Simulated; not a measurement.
# Angle-resolved view of the (001) face of hcp Re (6-atom slab), part 2 of 2

Wanted: the bands by layer, the work function or ionisation potential, and valence spectra of the (001) face of hcp Re (6-atom slab). Spin–orbit coupling is left out of the bands unless a step names it.

DFT, PBEsol, plane-wave PAW, scalar-relativistic; PAW set soft_1.

So far, work function, upper face (eV): step 3 (relaxation) 5.00.

### 4. Layer-resolved bands, DOS and potential (continued)

How the area divides among the shells (%):

| shell | 21.2 eV | 150 eV | 1486.7 eV | 5414.7 eV |
| --- | --- | --- | --- | --- |
| Re 6s | 0.1 | 6.3 | 2.1 | 4.9 |
| Re 5d | 99.7 | 93.1 | 97.7 | 94.7 |

Regions along c: top from 14.8 to 22.1 Å, middle from 10.3 to 14.8 Å.

States with weight above 0.08 nearest the zero at K of the zone, within the window kept, -7.9 to 1.1 eV (levels that the program groups as degenerate share a row):

```csv
E (eV),"weight, total","weight, top","weight, middle"
-3.46,1.00,0.34,0.33
-3.30,1.00,0.16,0.68
-2.15,2.00,0.47,1.06
-2.03,2.00,0.48,1.04
-1.58,1.00,0.47,0.05
-1.55,1.00,0.48,0.04
-1.54,2.00,1.00,0.01
-0.09,1.00,0.15,0.71
-0.06,1.00,0.33,0.33
0.71,1.00,0.32,0.36
```

States with weight above 0.08 nearest the zero at Γ of the zone, within the window kept, -7.9 to 1.1 eV (levels that the program groups as degenerate share a row):

```csv
E (eV),"weight, total","weight, top","weight, middle"
-1.69,2.00,0.29,1.42
-1.50,1.00,0.49,0.02
-1.49,1.00,0.41,0.17
-1.43,2.00,0.76,0.49
-1.20,1.00,0.30,0.40
-1.10,2.00,0.77,0.47
-0.86,2.00,0.41,1.17
0.30,1.00,0.46,0.07
0.59,2.00,0.50,0.99
0.81,1.00,0.39,0.22
```

States with weight above 0.08 nearest the zero at M of the zone, within the window kept, -7.9 to 1.1 eV (levels that the program groups as degenerate share a row):

```
E (eV)  weight, total  weight, top  weight, middle
 -3.73           1.00         0.22            0.57
 -3.03           1.00         0.40            0.21
 -1.85           1.00         0.38            0.25
 -1.75           1.00         0.28            0.44
 -1.32           1.00         0.45            0.10
 -0.78           1.00         0.40            0.20
 -0.59           1.00         0.21            0.57
 -0.25           1.00         0.26            0.48
 -0.13           1.00         0.34            0.33
  0.34           1.00         0.33            0.34
```

The largest force component on a free atom is 0.027 eV/Å, so the atoms are at rest for these settings too. At the Fermi level the DOS is 4.18 states/eV a cell, and on the broadened curves Re 5d holds 85 % of the total there.

### 5. Z+1 stand-in on atom 1

System of this step: Re23Os. The cell holds 24 atoms: 1 Os and 23 Re. Its edges and angles: a = 5.522 Å, b = 5.522 Å, c = 25.145 Å, α = 90.0°, β = 90.0°, γ = 120.0°. It derives from Re. Regions: L1, 4 atoms (1 Os and 3 Re); L2, 4 atoms (4 Re); L3, 4 atoms (4 Re); mid, 4 atoms (4 Re); rest, 8 atoms (8 Re). Vacuum lies along c.

An atom with a screened core hole acts much like the next element, so total energies with that element on different sites give core-level shifts. The cell is repeated 2×2×1 to part the stand-in from its images.

Contents of input.yaml:

```yaml
crystal:
  lattice:
    - [5.5216, 0.0, 0.0]
    - [-2.7608, 4.7818458696, 0.0]
    - [0.0, 0.0, 25.1455]
  atoms:
    - { symbol: Os, position: [0.1666666667, 0.3333333333, 0.7178742666] }
    - { symbol: Re, position: [0.1666666667, 0.8333333333, 0.7178742666] }
    - { symbol: Re, position: [0.6666666667, 0.3333333333, 0.7178742666] }
    - { symbol: Re, position: [0.6666666667, 0.8333333333, 0.7178742666] }
    - { symbol: Re, position: [0.3333333333, 0.1666666667, 0.6350207953] }
    - { symbol: Re, position: [0.3333333333, 0.6666666667, 0.6350207953] }
    - { symbol: Re, position: [0.8333333333, 0.1666666667, 0.6350207953] }
    - { symbol: Re, position: [0.8333333333, 0.6666666667, 0.6350207953] }
    - { symbol: Re, position: [0.1666666667, 0.3333333333, 0.544324034] }
    - { symbol: Re, position: [0.1666666667, 0.8333333333, 0.544324034] }
    - { symbol: Re, position: [0.6666666667, 0.3333333333, 0.544324034] }
    - { symbol: Re, position: [0.6666666667, 0.8333333333, 0.544324034] }
    - { symbol: Re, position: [0.3333333333, 0.1666666667, 0.455675966] }
    - { symbol: Re, position: [0.3333333333, 0.6666666667, 0.455675966] }
    - { symbol: Re, position: [0.8333333333, 0.1666666667, 0.455675966] }
    - { symbol: Re, position: [0.8333333333, 0.6666666667, 0.455675966] }
    - { symbol: Re, position: [0.1666666667, 0.3333333333, 0.3649792047] }
    - { symbol: Re, position: [0.1666666667, 0.8333333333, 0.3649792047] }
    - { symbol: Re, position: [0.6666666667, 0.3333333333, 0.3649792047] }
    - { symbol: Re, position: [0.6666666667, 0.8333333333, 0.3649792047] }
    - { symbol: Re, position: [0.3333333333, 0.1666666667, 0.2821257334] }
    - { symbol: Re, position: [0.3333333333, 0.6666666667, 0.2821257334] }
    - { symbol: Re, position: [0.8333333333, 0.1666666667, 0.2821257334] }
    - { symbol: Re, position: [0.8333333333, 0.6666666667, 0.2821257334] }
kpoints:
  mp_grid: { grid: [12, 12, 1] }
scf:
  occupations: { method: fermi_dirac, width: 0.05 }
  n_extra_bands: 10
hamiltonian:
  xc: pbesol
  pseudopotentials: { kind: paw, paw: { folder: soft_1 }, xc_functional: pbe }
output:
  forces: true
  write_potential: true
  volumetric_format: []
efield:
  axis: 3
  dipole_correction: true
```

The run is started by

```bash
$ dft run input.yaml --threads 4 --pin off --max-ram 14336MiB --backend cpu --events-out ev --progress --plain --runs-dir out
```

Wall time 7 min (4 threads of Intel Xeon at 2.50GHz (Skylake/Cascade Lake), shared host); peak memory 3.7 GiB.

This step gave:

```yaml
free_energy: -258225.3687 eV
energy_at_zero_smearing: -258225.3015 eV
smearing_term_ts: 0.1343 eV
fermi_energy: 10.43 eV
symmetry_operations: 6
```

### 6. Z+1 stand-in on atom 5

System of this step: Re23Os. The cell holds 24 atoms: 23 Re and 1 Os. Cell: a = 5.522 Å, b = 5.522 Å, c = 25.145 Å, α = 90.0°, β = 90.0°, γ = 120.0°. It derives from Re. Regions: L1, 4 atoms (4 Re); L2, 4 atoms (1 Os and 3 Re); L3, 4 atoms (4 Re); mid, 4 atoms (4 Re); rest, 8 atoms (8 Re). Vacuum lies along c.

The same swap on atom 5.

input.yaml: that of step 5 with these lines changed.

```diff
@@ -6,3 +6,3 @@
   atoms:
-    - { symbol: Os, position: [0.1666666667, 0.3333333333, 0.7178742666] }
+    - { symbol: Re, position: [0.1666666667, 0.3333333333, 0.7178742666] }
     - { symbol: Re, position: [0.1666666667, 0.8333333333, 0.7178742666] }
@@ -10,3 +10,3 @@
     - { symbol: Re, position: [0.6666666667, 0.8333333333, 0.7178742666] }
-    - { symbol: Re, position: [0.3333333333, 0.1666666667, 0.6350207953] }
+    - { symbol: Os, position: [0.3333333333, 0.1666666667, 0.6350207953] }
     - { symbol: Re, position: [0.3333333333, 0.6666666667, 0.6350207953] }
```

Wall time 7.4 min (4 threads); peak memory 3.7 GiB.

This step gave:

```
free energy             : -258225.3123 eV
energy at zero smearing : -258225.2469 eV
smearing term TS        : 0.1307 eV
Fermi energy            : 10.42 eV
```

### 7. Z+1 stand-in on atom 9

System of this step: Re23Os. The cell holds 24 atoms: 23 Re and 1 Os. Cell: a = 5.522 Å, b = 5.522 Å, c = 25.145 Å, α = 90.0°, β = 90.0°, γ = 120.0°. It derives from Re. Regions: L1, 4 atoms (4 Re); L2, 4 atoms (4 Re); L3, 4 atoms (1 Os and 3 Re); mid, 4 atoms (4 Re); rest, 8 atoms (8 Re). Vacuum lies along c.

The same swap on atom 9.

input.yaml: that of step 6 with these lines changed.

```diff
@@ -10,3 +10,3 @@
     - { symbol: Re, position: [0.6666666667, 0.8333333333, 0.7178742666] }
-    - { symbol: Os, position: [0.3333333333, 0.1666666667, 0.6350207953] }
+    - { symbol: Re, position: [0.3333333333, 0.1666666667, 0.6350207953] }
     - { symbol: Re, position: [0.3333333333, 0.6666666667, 0.6350207953] }
@@ -14,3 +14,3 @@
     - { symbol: Re, position: [0.8333333333, 0.6666666667, 0.6350207953] }
-    - { symbol: Re, position: [0.1666666667, 0.3333333333, 0.544324034] }
+    - { symbol: Os, position: [0.1666666667, 0.3333333333, 0.544324034] }
     - { symbol: Re, position: [0.1666666667, 0.8333333333, 0.544324034] }
```

Run time: 6.9 min. Hardware: 4 threads; peak memory 3.7 GiB.

This step gave:

| Property | Result |
| --- | --- |
| free energy | -258225.3224 eV |
| energy at zero smearing | -258225.2589 eV |
| smearing term TS | 0.1269 eV |

### 8. Z+1 stand-in on atom 13

System of this step: Re23Os. The cell holds 24 atoms: 23 Re and 1 Os. Its edges and angles: a = 5.522 Å, b = 5.522 Å, c = 25.145 Å, α = 90.0°, β = 90.0°, γ = 120.0°. It derives from Re. Regions: L1, 4 atoms (4 Re); L2, 4 atoms (4 Re); L3, 4 atoms (4 Re); mid, 4 atoms (1 Os and 3 Re); rest, 8 atoms (8 Re). Vacuum lies along c.

The same swap on atom 13.

input.yaml: that of step 7 with these lines changed.

```diff
@@ -14,3 +14,3 @@
     - { symbol: Re, position: [0.8333333333, 0.6666666667, 0.6350207953] }
-    - { symbol: Os, position: [0.1666666667, 0.3333333333, 0.544324034] }
+    - { symbol: Re, position: [0.1666666667, 0.3333333333, 0.544324034] }
     - { symbol: Re, position: [0.1666666667, 0.8333333333, 0.544324034] }
@@ -18,3 +18,3 @@
     - { symbol: Re, position: [0.6666666667, 0.8333333333, 0.544324034] }
-    - { symbol: Re, position: [0.3333333333, 0.1666666667, 0.455675966] }
+    - { symbol: Os, position: [0.3333333333, 0.1666666667, 0.455675966] }
     - { symbol: Re, position: [0.3333333333, 0.6666666667, 0.455675966] }
```

It took 6.6 min on 4 threads; peak memory 3.7 GiB.

### 9. Shifts from the Z+1 runs

An atom with a screened core hole acts like the next element, so the difference of two such total energies is the shift between the two sites; positive is more bound. Shifts count from the last listed atom of each element.

```csv
atom,region,replaced by,shell meant,free energy (eV),shift (eV)
Re1,layer 1,Os,4f,-258225.369,-0.05
Re5,layer 2,Os,4f,-258225.312,+0.01
Re9,layer 3,Os,4f,-258225.322,+0.00
Re13,middle,Os,4f,-258225.322,+0.00
```

The stand-in's nearest image is 5.5 Å away. The method gives no absolute levels and the same shift for every shell of an atom. Sites with equal energies can be equivalent by symmetry.

### 10. Summary of results

| Property | Result |
| --- | --- |
| work function | 5.01 eV |
| states held at the top | -1.50 eV at Γ (49 % on each face); -1.54 eV at K (50 % on each face); -1.55 eV at K (48 % on each face); -1.58 eV at K (48 % on each face) |
| Re 5d centre of the filled part above −10 eV, from the plotted curve, layer 1 | -2.51 eV |
| Re 5d centre of the filled part above −10 eV, from the plotted curve, layer 3 | -2.88 eV |
| Re 5d centre of the filled part above −10 eV, from the plotted curve, middle | -2.88 eV |
| Re core shifts among the listed atoms, from the last listed one | -0.05 to +0.01 eV |

The Fermi level of the (001) face of hcp Re (6-atom slab) lies 5.01 eV below the vacuum. 5 levels of weight over 0.3 between −3.0 and 1.1 eV at the labelled points keep to the outer layers (over 36 % in the top region, under 6 % in the middle), as surface states do (in so thin a slab a quantum-well level with a node in the middle can look the same); of these the nearest to the zero is at -1.50 eV (Γ). Core shifts by the Z+1 route: Re -0.05 to +0.01 eV. At 21.2 eV the valence spectrum has its highest listed peaks within 10.8 eV at 1.2 eV (Re 5d), 3.6 eV (Re 5d) and 5.0 eV (Re 5d). At 1486.7 eV the valence spectrum has its highest listed peaks within 11 eV at 1.2 eV (Re 5d), 3.6 eV (Re 5d) and 5.0 eV (Re 5d). The shell named is the one with most of the intensity, cross sections included, not always the one with most states there. Small or evenly spaced maxima in the DOS and spectra can be ripples of the k-mesh or the slab's few quantum-well levels. Spin–orbit coupling is left out, which matters for the heavy atoms here. The slab's own atoms span 11.0 Å, so bulk bands appear as a few quantum-well levels, and states of the two faces can mix. The program warns of density or levels in the vacuum in some of these runs, so vacuum levels and energy differences can be a little off.

[Logs are printed without paths, hosts, clocks, repeated set-up lines and the standing remarks that a program may print on its own settings, such as how far it seeks lower states.]

[Hosts, paths, dates, database ids (printed as entryN), source tags and the programs' standing remarks are cut or masked in the printed files.]

[Maps of the electrostatic potential energy from the program leave out the sawtooth potential of an applied field or a dipole correction, so their vacuum need not be flat; work functions include it.]
